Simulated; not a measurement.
# CdF2: convergence and level of theory in optics

Settings are changed, step by step, from a base run on CdF2.

Method: DFT, PBE, plane-wave PAW, default files, scalar-relativistic, independent-particle optical response without local fields.

In doubt: masses and optical values from hybrid runs of this build are listed as unsure, which bears on optical spectra.

## Step 1: Starting point

It takes space group Fm-3m (No. 225, cubic). The conventional cell has a = 5.388 Å, b = 5.388 Å, c = 5.388 Å, α = 90.00°, β = 90.00°, γ = 90.00°. Cd has 8 F at 2.33 Å nearest. F has 4 Cd at 2.33 Å nearest. Farther neighbours and most contacts between anions are not listed.

## Step 2: Spectrum

The spectrum is a sum over vertical transitions between filled and empty bands at the fixed density, so many empty bands are needed.

Contents of input.yaml:

```yaml
crystal:
  lattice:
    - [0.0, 2.694, 2.694]
    - [2.694, 0.0, 2.694]
    - [2.694, 2.694, 0.0]
  atoms:
    - { symbol: Cd, position: [0.0, 0.0, 0.0] }
    - { symbol: F, position: [0.75, 0.75, 0.75] }
    - { symbol: F, position: [0.25, 0.25, 0.25] }
kpoints:
  mp_grid: { grid: [7, 7, 7] }
scf:
  occupations: { method: fixed }
hamiltonian:
  xc: pbe
  pseudopotentials: { kind: paw }
output:
  optics:
    e_range: [0, 20]
    de: 0.05
    sigma: 0.15
    nscf_kmesh: { grid: [8, 8, 8] }
    bands: { spectra_wanted_up_to: 20 }
```

On the command line:

```console
$ dft run input.yaml --threads 4 --pin off --max-ram 8192MiB --backend cpu --events-out ev --progress --plain --runs-dir out
```

Numbers of over 12 decimals in the logs are rounded to 6 here.

Output:

```text
[...]
Crystal: 3 atoms, lattice volume = 39.104 Å³
Basis set: ecut = 420 eV, 749 PW (Γ)
Bands: 21, of which v1, the nominal top of the filled ones, is band 17 counted from 1 (16 counted from 0)
[...]
Space group: Fm-3m (ITA 225), of the structure as read, at distance tolerance 3.4e-5 Å
k-points: 20 of 343
[...]
preconditioner: auto → none  [insulator: Δε(μ)=3.159 eV  Ē_g=16.577 eV  n_scr=14 (ndim 8)  ℏωp=30.3 eV  f_vac=0.125  ε∞_Penn≈4.3]
[...]
SCF 1 converged in 8 iterations: F = -9872.135558 eV  dr2 = 1.68e-12
[...]
SCF converged after 8 iterations
Free energy (F): -9872.135558 eV
[...]
Fermi energy:    6.384815 eV
[...]
(head of the table of spectra)
# eps_inf(xx yy zz) = 2.945628 2.945628 2.945628
# eps_inf_bands = all
# eps_inf_summed_bands(xx yy zz) = 2.787045 2.787045 2.787045
# eps_inf_completed(xx yy zz) = 2.945628 2.945628 2.945628
# k_sum = mesh_cells
# eps2_relative_error = 0.0009
# eps_inf_relative_error = 0.0041
# f_sum_n_eff(xx yy zz) = 14.661253 14.661253 14.661253 of n_electrons = 34.000000
# f_sum_n_eff_momentum_only(xx yy zz) = 9.575014 9.575014 9.575014
# n_bands = 36
# n_bands_set_by = photon_energy
# valid_up_to_ev = 32.321609
# evaluated_top_ev = 137.350000
# all_electron_strengths = true
# band_completion = completed
# lanczos_steps = 7
# wanted_up_to_ev = 20.000000
# change_inside_cells = 0.0008 (estimated)
```

Wall time 3.1 s (4 threads of Intel Xeon 6975P-C (Granite Rapids), shared host); peak memory 0.7 GiB.

This step gave:

```
electronic dielectric constant ε∞, mean over x, y and z (by symmetry where fewer were run)                                                          : 2.946
absorption onset, first axis (α over 10⁴ cm⁻¹, or the direct gap if that lies higher)                                                               : 3.844 eV
main peak of Im epsilon, first axis                                                                                                                 : 10.29 eV
centre of weight of the strongest loss peak in the window                                                                                           : 16.64 eV
photocurrent from vertical transitions in a film 500 nm thick on a perfect mirror (two passes), AM1.5G, no front reflection, all carriers collected : 0.1254 mA/cm²
least direct gap on the mesh                                                                                                                        : 3.598 eV
bands summed                                                                                                                                        : 36
spectra valid up to                                                                                                                                 : 32.32 eV
program's estimate of the k-sum error in Im epsilon                                                                                                 : 0.09 %
electrons in the f-sum                                                                                                                              : 14.66
```

The Im ε, any direction has structure finer than the step of the table below, so its rows give means over 0.5 eV, whole bins alone (the curve runs from 0 to 20 eV). Peaks (eV: height): 10.30: 3.16, 12.40: 2.82, 13.75: 2.89, 17.65: 1.44.

Im ε, any direction against photon energy; means over each step:

| photon energy (eV) | Im ε, any direction |
| --- | --- |
| 3.0 | 0 |
| 3.5 | 0.0116 |
| 4.0 | 0.268 |
| 4.5 | 0.856 |
| 5.0 | 1.11 |
| 5.5 | 1.23 |
| 6.0 | 1.29 |
| 6.5 | 1.32 |
| 7.0 | 1.33 |
| 7.5 | 1.33 |
| 8.0 | 1.17 |
| 8.5 | 1.01 |
| 9.0 | 1.36 |
| 9.5 | 1.23 |
| 10.0 | 2.35 |
| 10.5 | 2.71 |
| 11.0 | 1.27 |
| 11.5 | 0.967 |
| 12.0 | 1.65 |
| 12.5 | 2.32 |
| 13.0 | 1.63 |
| 13.5 | 2.46 |
| 14.0 | 2.71 |
| 14.5 | 2.51 |
| 15.0 | 1.82 |
| 15.5 | 1.19 |
| 16.0 | 1.12 |
| 16.5 | 1.02 |
| 17.0 | 0.717 |
| 17.5 | 1.30 |
| 18.0 | 1.12 |
| 18.5 | 0.936 |
| 19.0 | 0.808 |
| 19.5 | 0.614 |

## Step 3: Base functional on a coarse mesh, 7×7×7

To tell the functional's effect from that of the sum over k, the base functional is repeated as a sum at the points of a coarse mesh.

input.yaml, the sections that differ from step 2:

```yaml
kpoints:
  mp_grid: { grid: [6, 6, 6] }
scf:
  occupations: { method: fixed }
  n_extra_bands: 14
output:
  optics:
    e_range: [0, 12]
    de: 0.05
    sigma: 0.2
    nscf_kmesh: { grid: [7, 7, 7] }
    kdotp_interpolation: "off"
    bands: scf
# crystal, hamiltonian: as in step 2
```

Output:

```text
[...]
Crystal: 3 atoms, lattice volume = 39.104 Å³
Basis set: ecut = 420 eV, 749 PW (Γ)
Bands: 31, of which v1, the nominal top of the filled ones, is band 17 counted from 1 (16 counted from 0)
[...]
k-points: 16 of 216
[...]
SCF 1 converged in 8 iterations: F = -9872.135556 eV  dr2 = 3.06e-12
[...]
SCF converged after 8 iterations
Free energy (F): -9872.135556 eV
[...]
Fermi energy:    6.424085 eV
[...]
(head of the table of spectra)
# eps_inf(xx yy zz) = 2.694036 2.694036 2.694036
# eps_inf_bands = summed_by_request
# eps_inf_summed_bands(xx yy zz) = 2.694036 2.694036 2.694036
# k_sum = mesh_points (output.optics.kdotp_interpolation: off)
# eps_inf_relative_error = 0.0023
# f_sum_n_eff(xx yy zz) = 11.139453 11.139453 11.139453 of n_electrons = 34.000000
# f_sum_n_eff_momentum_only(xx yy zz) = 7.742672 7.742672 7.742672
# n_bands = 31
# valid_up_to_ev = 28.458906
# evaluated_top_ev = 131.800000
# all_electron_strengths = true
```

Elapsed: 0.86 s, on 4 threads; peak memory 0.34 GiB.

This step gave:

| Quantity | Value |
| --- | --- |
| electronic dielectric constant ε∞, mean over x, y and z (by symmetry where fewer were run) | 2.694 |
| bands summed | 31 |
| spectra valid up to | 28.46 eV |
| electrons in the f-sum | 11.14 |

The sum runs over mesh points 0.29 Å⁻¹ apart with no interpolation, so peaks are partly noise of the mesh and static values carry its error.

The runs together. The Im ε by photon energy; read off at these points:

| photon energy (eV) | base run | base functional on a coarse mesh, 7×7×7 |
| --- | --- | --- |
| 3.00 | 0 | 0 |
| 3.50 | 0.00289 | 9.9e-5 |
| 4.00 | 0.217 | 0.382 |
| 4.50 | 0.873 | 0.851 |
| 5.00 | 1.11 | 1.25 |
| 5.50 | 1.23 | 1.32 |
| 6.00 | 1.29 | 1.61 |
| 6.50 | 1.32 | 1.01 |
| 7.00 | 1.33 | 1.59 |
| 7.50 | 1.33 | 0.916 |
| 7.80 | 1.32 | 1.82 |
| 8.00 | 1.18 | 1.29 |
| 8.50 | 0.974 | 0.788 |
| 9.00 | 1.49 | 1.02 |
| 9.50 | 1.18 | 1.08 |
| 10.00 | 2.35 | 2.00 |
| 10.30 | 3.16 | 3.44 |
| 10.50 | 2.76 | 2.78 |
| 11.00 | 1.18 | 1.11 |
| 11.50 | 0.925 | 1.11 |
| 12.00 | 1.58 | 1.57 |
| 12.40 | 2.82 | - |
| 12.50 | 2.57 | - |
| 13.00 | 1.56 | - |
| 13.50 | 2.44 | - |
| 13.75 | 2.89 | - |
| 14.00 | 2.74 | - |
| 14.50 | 2.51 | - |
| 15.00 | 1.70 | - |
| 15.50 | 1.19 | - |
| 16.00 | 1.14 | - |
| 16.50 | 1.10 | - |
| 17.00 | 0.664 | - |
| 17.50 | 1.37 | - |
| 17.65 | 1.44 | - |
| 18.00 | 1.05 | - |
| 18.50 | 0.920 | - |
| 19.00 | 0.791 | - |
| 19.50 | 0.596 | - |
| 20.00 | 0.863 | - |

ε∞ goes from 2.95 to 2.69 and the least direct gap stays at 3.60 eV, in 28 % of the base run's time. The lines are 0.2 eV wide here and 0.15 eV there, which moves peaks by itself. This run lacks the estimate for the higher bands; the summed bands alone gave 2.79 in the other.

## Step 4: Hybrid HSE06

With a share of exact exchange the empty bands move up; the electron-hole attraction is still left out at this level.

This step: DFT, HSE06, plane-wave PAW, default files, scalar-relativistic, independent-particle optical response without local fields.

Changes to input.yaml since step 3:

```diff
@@ -15,3 +15,3 @@
 hamiltonian:
-  xc: pbe
+  xc: hse06
   pseudopotentials: { kind: paw }
@@ -23,3 +23,2 @@
     nscf_kmesh: { grid: [7, 7, 7] }
-    kdotp_interpolation: "off"
     bands: scf
```

Output:

```text
[...]
Crystal: 3 atoms, lattice volume = 39.104 Å³
Basis set: ecut = 420 eV, 749 PW (Γ)
Bands: 31, of which v1, the nominal top of the filled ones, is band 17 counted from 1 (16 counted from 0)
[...]
k-points: 16 of 216
[...]
SCF 3 converged in 6 iterations: F = -9875.584399 eV  dr2 = 1.25e-12
[...]
SCF 4 converged in 4 iterations: F = -9875.584399 eV  dr2 = 8.04e-13
[...]
Free energy (F): -9875.584399 eV
[...]
Fermi energy:    4.871878 eV
[...]
(head of the table of spectra)
# eps_inf(xx yy zz) = 2.210794 2.210794 2.210794
# eps_inf_bands = summed_by_request
# eps_inf_summed_bands(xx yy zz) = 2.210794 2.210794 2.210794
# k_sum = mesh_points (a hybrid's exchange is known at the k-points alone)
# f_sum_n_eff(xx yy zz) = 12.010499 12.010499 12.010499 of n_electrons = 34.000000
# f_sum_n_eff_momentum_only(xx yy zz) = 6.803158 6.803158 6.803158
# n_bands = 31
# valid_up_to_ev = 24.777671
# evaluated_top_ev = 138.950000
# all_electron_strengths = true
```

It took 3.8 min on 4 threads; peak memory 1.4 GiB; 15 min of CPU time.

This step gave:

```
electronic dielectric constant ε∞, mean over x, y and z (by symmetry where fewer were run) : 2.211
least direct gap on the mesh                                                               : 5.791 eV
spectra valid up to                                                                        : 24.78 eV
electrons in the f-sum                                                                     : 12.01
```

The sum runs over mesh points 0.29 Å⁻¹ apart with no interpolation, so peaks are partly noise of the mesh and static values carry its error.

The Im ε has structure finer than the step of the table below, so its rows give means over 0.25 eV, whole bins alone (the curve runs from 0 to 12 eV). Peaks (eV: height): yardstick 4.400: 0.950, 5.950: 1.68, 6.800: 1.82, 7.800: 1.82, 8.750: 1.52, 9.300: 1.73, 10.300: 3.44; hybrid HSE06 6.550: 0.696, 8.100: 1.25, 9.000: 1.44, 10.100: 1.55, 11.150: 1.12, 11.800: 1.50.

The runs together. The Im ε by photon energy; means over each step:

| photon energy (eV) | yardstick | hybrid HSE06 |
| --- | --- | --- |
| 3.25 | 0 | 0 |
| 3.50 | 5.3e-4 | 0 |
| 3.75 | 0.0477 | 0 |
| 4.00 | 0.368 | 0 |
| 4.25 | 0.712 | 0 |
| 4.50 | 0.790 | 0 |
| 4.75 | 0.596 | 0 |
| 5.00 | 1.19 | 0 |
| 5.25 | 1.31 | 0 |
| 5.50 | 1.33 | 6.0e-6 |
| 5.75 | 1.46 | 0.00272 |
| 6.00 | 1.52 | 0.0839 |
| 6.25 | 0.729 | 0.325 |
| 6.50 | 1.02 | 0.615 |
| 6.75 | 1.73 | 0.406 |
| 7.00 | 1.61 | 0.601 |
| 7.25 | 1.14 | 0.850 |
| 7.50 | 0.992 | 0.923 |
| 7.75 | 1.69 | 1.04 |
| 8.00 | 1.31 | 1.18 |
| 8.25 | 0.797 | 0.954 |
| 8.50 | 0.856 | 0.405 |
| 8.75 | 1.43 | 0.903 |
| 9.00 | 1.10 | 1.38 |
| 9.25 | 1.51 | 1.11 |
| 9.50 | 1.19 | 0.999 |
| 9.75 | 1.60 | 0.723 |
| 10.00 | 2.12 | 1.27 |
| 10.25 | 3.19 | 1.24 |
| 10.50 | 2.79 | 0.665 |
| 10.75 | 1.82 | 0.509 |
| 11.00 | 1.15 | 0.900 |
| 11.25 | 1.13 | 1.01 |
| 11.50 | 1.07 | 0.755 |
| 11.75 | 0.923 | 1.35 |

Against “base functional on a coarse mesh, 7×7×7”: ε∞ goes from 2.69 to 2.21 and the least direct gap goes from 3.60 to 5.79 eV, at 268 times that run's time.

## Step 5: Functional LDA

Another local or semilocal functional on the same cell shows how much of the result is the choice of functional.

This step: DFT, LDA, plane-wave PAW, default files, scalar-relativistic, independent-particle optical response without local fields.

Contents of input.yaml:

```yaml
crystal:
  lattice:
    - [0.0, 2.694, 2.694]
    - [2.694, 0.0, 2.694]
    - [2.694, 2.694, 0.0]
  atoms:
    - { symbol: Cd, position: [0.0, 0.0, 0.0] }
    - { symbol: F, position: [0.75, 0.75, 0.75] }
    - { symbol: F, position: [0.25, 0.25, 0.25] }
kpoints:
  mp_grid: { grid: [7, 7, 7] }
scf:
  occupations: { method: fixed }
hamiltonian:
  xc: lda
  pseudopotentials: { kind: paw }
output:
  optics:
    e_range: [0, 20]
    de: 0.05
    sigma: 0.15
    nscf_kmesh: { grid: [8, 8, 8] }
    bands: { spectra_wanted_up_to: 20 }
```

Output:

```text
[...]
Crystal: 3 atoms, lattice volume = 39.104 Å³
Basis set: ecut = 420 eV, 749 PW (Γ)
Bands: 21, of which v1, the nominal top of the filled ones, is band 17 counted from 1 (16 counted from 0)
[...]
k-points: 20 of 343
[...]
SCF 1 converged in 7 iterations: F = -9706.315463 eV  dr2 = 4.83e-12
[...]
SCF converged after 7 iterations
Free energy (F): -9706.315463 eV
[...]
Fermi energy:    5.940859 eV
[...]
(head of the table of spectra)
# eps_inf(xx yy zz) = 3.077335 3.077335 3.077335
# eps_inf_bands = all
# eps_inf_summed_bands(xx yy zz) = 2.931439 2.931439 2.931439
# eps_inf_completed(xx yy zz) = 3.077335 3.077335 3.077335
# k_sum = mesh_cells
# eps2_relative_error = 0.0009
# eps_inf_relative_error = 0.0040
# f_sum_n_eff(xx yy zz) = 15.266370 15.266370 15.266370 of n_electrons = 34.000000
# f_sum_n_eff_momentum_only(xx yy zz) = 9.961541 9.961541 9.961541
# n_bands = 37
# n_bands_set_by = photon_energy
# valid_up_to_ev = 33.345819
# evaluated_top_ev = 137.500000
# all_electron_strengths = true
# band_completion = completed
# lanczos_steps = 7
# wanted_up_to_ev = 20.000000
# change_inside_cells = 0.0006 (estimated)
```

Wall time 3.2 s (4 threads); peak memory 0.69 GiB; 11 s of CPU time.

Numbers from this step:

```
electronic dielectric constant ε∞, mean over x, y and z (by symmetry where fewer were run)                                                          : 3.077
absorption onset, first axis (α over 10⁴ cm⁻¹, or the direct gap if that lies higher)                                                               : 3.570 eV
main peak of Im epsilon, first axis                                                                                                                 : 9.914 eV
centre of weight of the strongest loss peak in the window                                                                                           : 16.36 eV
photocurrent from vertical transitions in a film 500 nm thick on a perfect mirror (two passes), AM1.5G, no front reflection, all carriers collected : 0.4541 mA/cm²
least direct gap on the mesh                                                                                                                        : 3.286 eV
bands summed                                                                                                                                        : 37
spectra valid up to                                                                                                                                 : 33.35 eV
electrons in the f-sum                                                                                                                              : 15.27
```

The Im ε has structure finer than the step of the table below, so its rows give means over 0.5 eV, whole bins alone (the curve runs from 0 to 20 eV). Peaks (eV: height): base run 10.30: 3.16, 12.40: 2.82, 13.75: 2.89, 17.65: 1.44; functional LDA 6.65: 1.41, 9.90: 3.34, 12.05: 2.94, 13.40: 3.05, 17.20: 1.47.

The runs together. The Im ε by photon energy; means over each step:

| photon energy (eV) | base run | functional LDA |
| --- | --- | --- |
| 2.5 | 0 | 0 |
| 3.0 | 0 | 8.7e-4 |
| 3.5 | 0.0116 | 0.0903 |
| 4.0 | 0.268 | 0.639 |
| 4.5 | 0.856 | 1.08 |
| 5.0 | 1.11 | 1.26 |
| 5.5 | 1.23 | 1.35 |
| 6.0 | 1.29 | 1.39 |
| 6.5 | 1.32 | 1.41 |
| 7.0 | 1.33 | 1.40 |
| 7.5 | 1.33 | 1.35 |
| 8.0 | 1.17 | 1.04 |
| 8.5 | 1.01 | 1.22 |
| 9.0 | 1.36 | 1.35 |
| 9.5 | 1.23 | 2.06 |
| 10.0 | 2.35 | 3.07 |
| 10.5 | 2.71 | 1.83 |
| 11.0 | 1.27 | 0.976 |
| 11.5 | 0.967 | 1.41 |
| 12.0 | 1.65 | 2.57 |
| 12.5 | 2.32 | 1.68 |
| 13.0 | 1.63 | 2.45 |
| 13.5 | 2.46 | 2.96 |
| 14.0 | 2.71 | 2.63 |
| 14.5 | 2.51 | 2.20 |
| 15.0 | 1.82 | 1.29 |
| 15.5 | 1.19 | 1.16 |
| 16.0 | 1.12 | 1.17 |
| 16.5 | 1.02 | 0.747 |
| 17.0 | 0.717 | 1.20 |
| 17.5 | 1.30 | 1.27 |
| 18.0 | 1.12 | 0.944 |
| 18.5 | 0.936 | 0.844 |
| 19.0 | 0.808 | 0.636 |
| 19.5 | 0.614 | 0.693 |

ε∞ goes from 2.95 to 3.08, the least direct gap goes from 3.60 to 3.29 eV, the onset goes from 3.84 to 3.57 eV and the main peak goes from 10.3 to 9.91 eV, at about the same cost.

(Continued in part 2 of 2.)

[Logs are printed without paths, hosts, clocks, repeated set-up lines and the standing remarks that a program may print on its own settings, such as how far it seeks lower states.]

[Hosts, paths, dates, database ids (printed as entryN), source tags and the programs' standing remarks are cut or masked in the printed files.]
